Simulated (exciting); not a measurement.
Consider CaCl2, space group P4_2/mnm.

```
Ca Cl
1.0
     6.40524    0.00000    0.00000
     0.00000    6.40524    0.00000
     0.00000    0.00000    4.18433
Ca Cl
2 4
Direct
  0.00000 0.00000 0.00000
  0.50000 0.50000 0.50000
  0.19680 0.80320 0.50000
  0.30320 0.30320 0.00000
  0.80320 0.19680 0.50000
  0.69680 0.69680 0.00000
```

Absorber: atom 3, with nearest neighbours 3 Ca at 2.75 Å and 1 Cl at 3.57 Å (site symmetry m2m). Method: exciting, all-electron LAPW+lo, LDA, exchange and screened direct term (singlet BSE), 2×2×3 shifted k points, 66 conduction bands, |G+q| up to 3 bohr⁻¹ (2.5 in the exchange term), full RPA screening with nempty = 107, Lorentzian half width 0.45 eV.

Predict the Cl L₂,₃ near-edge structure at this level.

Bound core exciton? Yes on this mesh: the first bright state (over 5 % of the brightest) lies at -1.58 eV from the Kohn–Sham onset and at -1.97 eV from the lowest bare transition of its own mesh. Maxima (height): 3.7 eV (0.76), 6.4 eV (0.89), 7.9 eV (1.00), 9.5 eV (0.77), 11.6 eV (0.62), 13.7 eV (0.59) and 17.6 eV (0.43); 2 lower ones aren't listed.

Energy from the Kohn–Sham onset, core level to the lowest empty state found on the meshes used; Im ε in relative units:

```
E (eV)  Im ε
  -4.5  0.02
  -4.0  0.03
  -3.5  0.04
  -3.0  0.05
  -2.5  0.08
  -2.0  0.17
  -1.5  0.39
  -1.0  0.35
  -0.5  0.27
   0.0  0.36
   0.5  0.40
   1.0  0.33
   1.5  0.39
   2.0  0.46
   2.5  0.46
   3.0  0.58
   3.5  0.74
   4.0  0.72
   4.5  0.64
   5.0  0.72
   5.5  0.77
   6.0  0.82
   6.5  0.88
   7.0  0.85
   7.5  0.90
   8.0  0.99
   8.5  0.86
   9.0  0.76
   9.5  0.77
  10.0  0.71
  10.5  0.57
  11.0  0.53
  11.5  0.61
  12.0  0.59
  12.5  0.54
  13.0  0.55
  13.5  0.58
  14.0  0.58
  14.5  0.52
  15.0  0.47
  15.5  0.45
  16.0  0.43
  16.5  0.41
  17.0  0.42
  17.5  0.43
  18.0  0.42
```

A mesh of 12 points doesn't converge binding energies, and fine structure above the first lines is partly noise of the mesh. The kernel cutoff is low for a compact core orbital, so the effect of exchange is a lower bound. The zero comes from the unshifted 2×2×4 ground-state mesh; it is exact only where the band minimum lies on that mesh. The conduction states carry no spin here, so the exchange coupling to the spinor core hole is only partly held. The structure is a Materials Project entry, computed there, and may be a hypothetical form.

Wall times in the study that this comes from, which may hold more runs than are used here (exciting, LDA, LAPW, CaCl2, 6 atoms), all on 2 MPI ranks of Arm Neoverse V2, shared host:

| run | k-mesh | empty bands | runs | wall time |
| --- | --- | --- | --- | --- |
| SCF | 2×2×4 | – | 2 | 48 to 50 s each |
| core-level BSE | 2×2×3 | 66 | 1 | 40 min |

Each time is that of one step. Some steps read the files of earlier runs, which need not all be listed here.

[Banner, clock and machine lines of the logs are left out without a mark of their own.]

[Logs are printed without paths, hosts, clocks, repeated set-up lines and the standing remarks that a program may print on its own settings, such as how far it seeks lower states.]

[Hosts, paths, dates, database ids (printed as entryN), source tags and the programs' standing remarks are cut or masked in the printed files.]
